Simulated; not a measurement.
**Quasiparticle gap of YVO4 (I4_1/amd)**

Aim: the quasiparticle gap of YVO4 (I4_1/amd), starting from r2SCAN.

Main program and level: unnamed code; r2SCAN, then G0W0 on it, plane waves, PAW.

Report form: the programs' logs are mostly left out.

In doubt: masses and optical values from hybrid runs of this build are listed as unsure (in some of the runs), which bears on the screening that GW takes from such a start.

## (1) The starting structure

It takes space group I4_1/amd (No. 141, tetragonal). Conventional cell: a = 7.118 Å, b = 7.118 Å, c = 6.289 Å, α = 90.00°, β = 90.00°, γ = 90.00°. Y has 8 O at 2.30 to 2.43 Å nearest. Nearest to V lie 4 O at 1.71 Å. Nearest to O lie 1 V at 1.71 Å and 2 Y at 2.30 to 2.43 Å. Farther neighbours and most contacts between anions are not listed.

The cell and positions come from the Crystallography Open Database and are kept as given unless a step says otherwise. The default PAW set here is soft_2. Its files were made with PBE.

## (2) Bands along the symmetry lines

Levels along a band path and on the mesh show where this functional puts the band edges.

This step: DFT, r2SCAN, plane waves, PAW.

The input, input.yaml:

```yaml
crystal:
  lattice:
    - [-3.55915, 3.55915, 3.14465]
    - [3.55915, -3.55915, 3.14465]
    - [3.55915, 3.55915, -3.14465]
  atoms:
    - { symbol: "Y", position: [0.75, 0.25, 0.5] }
    - { symbol: "Y", position: [0.0, 0.0, 0.0] }
    - { symbol: V, position: [0.5, 0.5, 0.0] }
    - { symbol: V, position: [0.25, 0.75, 0.5] }
    - { symbol: O, position: [0.51, 0.3258, 0.1842] }
    - { symbol: O, position: [0.0758, 0.3916, 0.3158] }
    - { symbol: O, position: [0.1416, 0.3258, 0.8158] }
    - { symbol: O, position: [0.0758, 0.76, 0.6842] }
    - { symbol: O, position: [0.24, 0.9242, 0.3158] }
    - { symbol: O, position: [0.6742, 0.49, 0.8158] }
    - { symbol: O, position: [0.6084, 0.9242, 0.6842] }
    - { symbol: O, position: [0.6742, 0.8584, 0.1842] }
kpoints:
  mp_grid: { grid: [6, 6, 6] }
  band_path:
    path:
      - [[0.0, 0.0, 0.0], [0.0, 0.0, 0.5], [-0.5, 0.5, 0.5], [0.0, 0.0, 0.0], [0.44516056, 0.44516056, -0.44516056]]
      - [[-0.44516056, 0.55483944, 0.44516056], [-0.5, 0.5, 0.5]]
      - [[0.0, 0.0, 0.5], [0.25, 0.25, 0.25], [0.0, 0.5, 0.0], [0.0, 0.0, 0.0]]
    npoints: 10
hamiltonian:
  xc: r2scan
scf:
  occupations: { method: fermi_dirac, width: 0.02 }
  n_extra_bands: 8
output:
  eigenvalues: true
  write_density: true
  write_potential: true
  elf: true
  volumetric_format: npy
```

Started as:

```bash
$ dft run input.yaml --threads 3 --pin off --max-ram 92160MiB --backend cuda --events-out ev --progress --plain --runs-dir out --devices 1 --max-vram 13GiB
```

Run time: 10 s. Hardware: 1 × NVIDIA H100 80GB HBM3 (shared by 6 runs) with 3 threads of AMD EPYC 7R13 (Zen 3), shared host; peak memory 1.3 GiB; 21 s of CPU time.

Numbers from this step:

* filled bands: 48
* gap: 3.321 eV
* valence top at: k = (0.045, 0.045, -0.045)
* conduction bottom at: Γ
* least direct gap: 3.321 eV

Over mesh and path the gap is 3.321 eV, from k = (0.045, 0.045, -0.045) to k = Γ, and equal within 1 meV to the least direct gap at k = Γ.

The electronic bands at the labelled points (eV, zero at the top of the highest nominally filled band):

| point | band 45 | band 46 | band 47 | band 48 | band 49 | band 50 | band 51 | band 52 |
| --- | --- | --- | --- | --- | --- | --- | --- | --- |
| Γ | -0.40 | -0.39 | -0.39 | 0.00 | 3.32 | 4.04 | 4.25 | 4.26 |
| halfway | -0.57 | -0.52 | -0.38 | -0.13 | 3.57 | 4.05 | 4.15 | 4.33 |
| X | -0.77 | -0.77 | -0.36 | -0.36 | 4.02 | 4.02 | 4.16 | 4.16 |
| halfway | -0.76 | -0.76 | -0.51 | -0.51 | 4.05 | 4.05 | 4.22 | 4.22 |
| M | -0.81 | -0.81 | -0.56 | -0.56 | 4.07 | 4.07 | 4.31 | 4.31 |
| halfway | -0.68 | -0.61 | -0.44 | -0.27 | 3.79 | 4.04 | 4.11 | 4.36 |
| Γ | -0.40 | -0.39 | -0.39 | 0.00 | 3.32 | 4.04 | 4.25 | 4.26 |
| halfway | -0.86 | -0.17 | -0.17 | -0.09 | 3.90 | 4.11 | 4.14 | 4.23 |
| Z | -0.85 | -0.84 | -0.48 | -0.48 | 4.07 | 4.10 | 4.24 | 4.35 |
| jump to Z0 | -0.85 | -0.84 | -0.48 | -0.48 | 4.07 | 4.10 | 4.24 | 4.35 |
| halfway | -0.83 | -0.83 | -0.53 | -0.53 | 4.06 | 4.08 | 4.28 | 4.34 |
| M | -0.81 | -0.81 | -0.56 | -0.56 | 4.07 | 4.07 | 4.31 | 4.31 |
| jump to X | -0.77 | -0.77 | -0.36 | -0.36 | 4.02 | 4.02 | 4.16 | 4.16 |
| halfway | -0.80 | -0.80 | -0.34 | -0.34 | 4.10 | 4.10 | 4.17 | 4.17 |
| P | -0.86 | -0.86 | -0.32 | -0.32 | 4.18 | 4.18 | 4.18 | 4.18 |
| halfway | -0.84 | -0.60 | -0.35 | -0.19 | 4.09 | 4.18 | 4.18 | 4.19 |
| N | -0.84 | -0.76 | -0.16 | -0.14 | 4.04 | 4.17 | 4.17 | 4.18 |
| halfway | -0.55 | -0.39 | -0.25 | -0.05 | 3.64 | 4.09 | 4.22 | 4.24 |
| Γ | -0.40 | -0.39 | -0.39 | 0.00 | 3.32 | 4.04 | 4.25 | 4.26 |

ELF in the ac plane of the conventional cell at fractional y = 0.000, with atoms of Y and V and O within 0.2 Å of it. It is the smooth field of the valence electrons, not physical close to the nuclei.

Ten even steps from '0' (0.02) to '9' (0.84), each cell a mean:
```
79713787410268861499
98400232256422210279
43244102899950134323
03799724987972489851
16988944986972797983
15856952899952885772
53789950366412898854
86378720000001588548
88324200000000133168
86200000001000000047
21000000133200000002
10000001588720000001
00002442688833530000
10015885478647973001
86228988533378895147
99528857831685695389
69727989831698894497
```
Columns run along a (7.1 Å), rows up along c (6.3 Å), edges of the conventional cell, whose origin can differ from the input's. Atoms in or near the plane, at fractional coordinates: Y at (0.50, 0.75), Y at (0.00, 0.00), V at (0.00, 0.50), V at (0.50, 0.25), O at (0.32, 0.08), O at (0.68, 0.08), O at (0.82, 0.67), O at (0.18, 0.67).

Valence density in the ac plane of the conventional cell at fractional y = 0.000, with atoms of Y and V and O within 0.2 Å of it. It is the smooth field of the valence electrons, not physical close to the nuclei.

Ten steps, logarithmic in the rise over the least value, from '_' (0 e/Å³) to '@' (15 e/Å³), each cell a mean:
```
****==::::--==--::....::--====::..--++**
**++--........::::------::........::==++
--::::::::....::==****++--......::::::--
..::--====--::--********==::::==++==::..
..--**####++----********==::==**####==::
::==**%%%%**--::==****++--::==##%%##++--
**++++##**==::..::--==--....--**##**++**
@@##====--::..____......____..--====**%%
@@%%==::..________......______....--**@@
%%**--__________..::::..__________..++##
==--..__________::==++--..__________::==
::..__________..++%%%%##--..________....
....______..::--**@@@@%%==::....______..
....____::--====**%%%%##======::..__....
==--::..--**##**++++++==**####++::..::==
**++--::==##%%##++::::==**%%%%**--::++**
****==::==**##**==::..--++####++::--****
```
Columns run along a (7.1 Å), rows up along c (6.3 Å), edges of the conventional cell, whose origin can differ from the input's. Atoms in or near the plane, at fractional coordinates: Y at (0.50, 0.75), Y at (0.00, 0.00), V at (0.00, 0.50), V at (0.50, 0.25), O at (0.32, 0.08), O at (0.68, 0.08), O at (0.82, 0.67), O at (0.18, 0.67).

## (3) G0W0 on the 4×4×4 mesh

G0W0 replaces the xc potential by a self-energy built once from the orbitals of the start. Levels are corrected in the window of bands that the input names, at points of the mesh.

This step: G0W0 on r2SCAN, plane waves, PAW.

input.yaml, the sections that differ from step 2:

```yaml
kpoints:
  mp_grid: { grid: [4, 4, 4] }
scf:
  occupations: { method: fixed }
gw:
  n_empty_bands: 732
  ecut_chi: 160.0
  qp_bands: [v4, c4]
  qp_kpoints: band_edges
  screening: { model: contour_deformation }
# crystal, hamiltonian: as in step 2
# output: removed
```

Run time: 1.9 min. Hardware: 1 × NVIDIA H100 80GB HBM3 (shared by 6 runs) with 3 threads; peak memory 3.1 GiB; 2.8 min of CPU time.

Numbers from this step:

```
bands summed                                    : 780
RPA ε∞ on this mesh (eigenvalues)               : 3.483, 3.483, 4.204
plane waves in the screening matrix             : 703
q-points in the mesh                            : 64
G0W0 gap over the corrected points              : 5.160 eV
k of the valence top                            : 0, 0, 0
k of the conduction bottom                      : 0, 0, 0
starting gap on the mesh                        : 3.321 eV
Z at the valence top                            : 0.7449
Z at the conduction bottom                      : 0.7588
least direct G0W0 gap over the corrected points : 5.160 eV
```

Over 11 of 13 irreducible mesh points the G0W0 gap is 5.160 eV, direct, at k = Γ. The r2SCAN gap of this run on the mesh is 3.321 eV. The two states that bound the G0W0 gap lie that far apart at the start, so the correction of the gap is 5.160 − 3.321 = +1.839 eV. The start of this run differs from the step before in mesh (6×6×6 and 4×4×4).

Labels follow the order of the start: v1 is the top filled band, c1 the lowest empty one; levels that stay degenerate share a row, the window can cut a multiplet, doubted levels are not marked in this list, bands outside the window were not corrected, and the list may be a part of the corrected levels. The levels before and after the correction (eV, zero at the valence-band top of each column):

|  | conduction bottom | valence top |
| --- | --- | --- |
| Kohn-Sham | 3.32 | 0.00 |
| G0W0 | 5.16 | 0.00 |

|  | level | occupation | energy (eV) |
| --- | --- | --- | --- |
| Kohn-Sham | Γ v4 | 2 | -0.395 |
| Kohn-Sham | Γ v3-v2 | 2 | -0.388 |
| Kohn-Sham | Γ v1 | 2 | 0.000 |
| Kohn-Sham | Γ c1 | 0 | 3.321 |
| Kohn-Sham | Γ c2 | 0 | 4.043 |
| Kohn-Sham | Γ c3 | 0 | 4.246 |
| Kohn-Sham | Γ c4 | 0 | 4.261 |
| G0W0 | Γ v4 | 2 | -0.411 |
| G0W0 | Γ v3-v2 | 2 | -0.409 |
| G0W0 | Γ v1 | 2 | 0.000 |
| G0W0 | Γ c1 | 0 | 5.160 |
| G0W0 | Γ c2 | 0 | 6.058 |
| G0W0 | Γ c3 | 0 | 6.271 |
| G0W0 | Γ c4 | 0 | 6.276 |

The parts of the quasiparticle energy for the two states that bound the G0W0 gap, in eV on the run's own scale (QP = start + Σx + Σc − Vxc, with Σc at the quasiparticle energy):

| edge | k | band | start | Σx | Σc | Vxc | Z | QP |
| --- | --- | --- | --- | --- | --- | --- | --- | --- |
| valence top | Γ | 48 | 5.904 | −25.619 | 4.195 | −20.962 | 0.745 | 5.442 |
| conduction bottom | Γ | 49 | 9.226 | −14.730 | −5.901 | −22.008 | 0.759 | 10.602 |

## (4) Spin-orbit coupling

This run has two-component orbitals with spin-orbit coupling.

This step: DFT, r2SCAN with spin-orbit coupling, plane waves, PAW.

input.yaml, the sections that differ from step 3:

```yaml
kpoints:
  mp_grid: { grid: [6, 6, 6] }
  band_path:
    path:
      - [0.0, 0.0, 0.0]
      - [0.0, 0.0, 0.5]
      - [-0.5, 0.5, 0.5]
      - [0.44516056, 0.44516056, -0.44516056]
      - [-0.44516056, 0.55483944, 0.44516056]
      - [0.25, 0.25, 0.25]
      - [0.0, 0.5, 0.0]
      - [0.044516056, 0.044516056, -0.044516056]
    npoints: 1
scf:
  occupations: { method: fixed }
  n_extra_bands: 16
magnetization:
  noncollinear: true
  spin_orbit: true
output:
  eigenvalues: true
# crystal, hamiltonian: as in step 3
# gw: removed
```

Wall time 9.7 s (1 × NVIDIA H100 80GB HBM3 (shared by 6 runs) with 3 threads); peak memory 1.4 GiB.

Numbers from this step:

```
gap                  : 3.321 eV
valence top at       : k = (0.045, 0.045, -0.045)
conduction bottom at : Γ
least direct gap     : 3.321 eV
```

Over mesh and listed points the gap is 3.321 eV, from k = (0.045, 0.045, -0.045) to k = Γ, and equal within 1 meV to the least direct gap at k = Γ. r2SCAN+SOC against r2SCAN: 3.321 − 3.321 = +0.000 eV, with the same mesh, set of files (read in its fully relativistic form for the spin-orbit run) and cutoff, and both edges at the same k points. The spin-orbit run sees mesh and listed points alone, so its gap is an upper bound: the coupling can move an edge off these points, and the change over the zone, its sign included where it is small, is not known.

## (5) Side by side

Each gap is the least one over the points named; times are wall times on shared hosts, not benchmarks. A G0W0 time includes the run's own self-consistent start. Runs with listed points see these and the mesh alone, so an edge that moves elsewhere is missed. Rows marked * are further runs, not shown as steps, whose inputs differ from the G0W0 step on the same start in the columns given; solver thresholds can differ too.

| level | mesh | files, cutoff | bands summed, screening | points | gap (eV) | valence top | conduction bottom | least direct gap (eV) | time |
| --- | --- | --- | --- | --- | --- | --- | --- | --- | --- |
| r2SCAN | 6×6×6 | soft_2 PAW, 500 eV | - | mesh and path | 3.321 | (0.045, 0.045, -0.045) | Γ | 3.321 | 10 s |
| r2SCAN+SOC | 6×6×6 | soft_2 PAW, 500 eV | - | mesh and listed points | 3.321 | (0.045, 0.045, -0.045) | Γ | 3.321 | 9.7 s |
| G0W0@r2SCAN* | 4×4×4 | soft_2 PAW, 500 eV | 168, 48 eV | 11 of 13 irreducible mesh points | 5.451 | Γ | Γ | 5.451 | 20 s |
| G0W0@r2SCAN* | 4×4×4 | soft_2 PAW, 500 eV | 388, 96 eV | 11 of 13 irreducible mesh points | 5.158 | Γ | Γ | 5.158 | 49 s |
| G0W0@r2SCAN | 4×4×4 | soft_2 PAW, 500 eV | 780, 160 eV | 11 of 13 irreducible mesh points | 5.160 | Γ | Γ | 5.160 | 1.9 min |
| G0W0@r2SCAN* | 2×2×2 | soft_2 PAW, 500 eV | 388, 96 eV | all 4 irreducible mesh points | 5.166 | Γ | Γ | 5.166 | 11 s |
| G0W0@r2SCAN* | 4×4×4 | soft_2 PAW, 500 eV | 388, 96 eV, plasmon pole | 11 of 13 irreducible mesh points | 5.201 | Γ | Γ | 5.201 | 67 s |

## (6) Summary of results

| Item | Value |
| --- | --- |
| r2SCAN gap over mesh and path | 3.321 eV, from k = (0.045, 0.045, -0.045) to k = Γ, and equal within 1 meV to the least direct gap at k = Γ |
| G0W0@r2SCAN gap over 11 of 13 irreducible mesh points | 5.160 eV, direct, at k = Γ |
| r2SCAN+SOC gap over mesh and listed points | 3.321 eV |
| GW settings | 4×4×4 mesh, 732 empty bands, screening to 160 eV |
| known limits | finite bands, screening cutoff and k mesh; no spin-orbit coupling in G0W0; no spin polarisation |

Over 11 of 13 irreducible mesh points the G0W0 gap is 5.160 eV, direct, at k = Γ. The r2SCAN gap of this run on the mesh is 3.321 eV. The two states that bound the G0W0 gap lie that far apart at the start, so the correction of the gap is 5.160 − 3.321 = +1.839 eV. The valence state moves by 5.442 − 5.904 = −0.462 eV and the conduction state by 10.602 − 9.226 = +1.376 eV, on the run's own scale; with 168 bands the edge states move by −0.042 and +2.088 eV, so the split between the edges depends on the bands and cutoff. Over mesh and path, r2SCAN puts the valence top at k = (0.045, 0.045, -0.045), which is no corrected point. The start's gap on the mesh of the G0W0 run, 3.321 eV, is no wider than the 3.321 eV found there (the runs differ in mesh (6×6×6 and 4×4×4)), so it is not shown that this mesh misses an edge. Levels at other points were not corrected, so a lower G0W0 gap elsewhere in the zone is not ruled out. From 168 bands and 48 eV to 780 bands and 160 eV the gap moves by 5.160 − 5.451 = −0.291 eV (rung by rung 5.451, 5.158, 5.160 eV); bands and screening cutoff rise together, so their parts are not told apart. The gap turns back along the series (5.451, 5.158, 5.160 eV), so no line is drawn and the limit is not known. With the 2×2×2 mesh in place of the 4×4×4 mesh and all else as in the G0W0@r2SCAN row with 388 bands, the gap differs by 5.166 − 5.158 = +0.008 eV, and that of the start by 3.320 − 3.321 = −0.001 eV. With the plasmon pole model in place of the contour deformation model and all else as in the G0W0@r2SCAN row with 388 bands, the gap differs by 5.201 − 5.158 = +0.043 eV. G0W0 on other starts in this series, not shown as steps and not all at these settings: 5.454 eV on HSE06 (4×4×4, soft_2 PAW, 388 bands, 96 eV) and 5.139 eV on LDA (4×4×4, soft_2 PAW, 388 bands, 96 eV). r2SCAN+SOC against r2SCAN: 3.321 − 3.321 = +0.000 eV, with the same mesh, set of files (read in its fully relativistic form for the spin-orbit run) and cutoff, and both edges at the same k points. The spin-orbit run sees mesh and listed points alone, so its gap is an upper bound: the coupling can move an edge off these points, and the change over the zone, its sign included where it is small, is not known. What spin-orbit coupling does to the G0W0 levels was not computed, so no sum with the G0W0 gap is formed. The G0W0 runs are scalar-relativistic. The runs have no spin polarisation, and the cell holds V; whether a magnetic state lies lower is not shown here. Where d states form a band edge, one-shot GW is known to depend on its start; the orbital character of the edges was not analysed here. G0W0@r2SCAN runs of this series with other atomic data on the same mesh, not shown as steps, give 5.133 eV (hard PAW, 1050 eV, 388 bands, screening to 96 eV; the table's row with the same empty bands and screening cutoff has 5.158 eV); where bands and cutoffs differ too, the part of the files is not isolated.

[Paths, hosts, dates, memory and timing lines, banners, echoed tables and standing remarks are left out of the program output.]

[Logs are printed without paths, hosts, clocks, repeated set-up lines and the standing remarks that a program may print on its own settings, such as how far it seeks lower states.]

[Runs of the session that timed out or met a known fault of the program may be left out.]

[Cells called generated may have been cut or substituted from an entry of the Crystallography Open Database or the Materials Project.]

[Hosts, paths, dates, database ids (printed as entryN), source tags and the programs' standing remarks are cut or masked in the printed files.]

[Where an RPA ε∞ is given, it is that of the G0W0 mesh and is not shown converged in it. Names of k-points follow the symmetry that the program found, which can be lower than the space group named. Band edges on a path are those of the sampled points; other points can move an edge, and change direct to indirect where valleys lie close.]

[Hybrid gaps are those of their k-mesh and are not shown converged in it.]
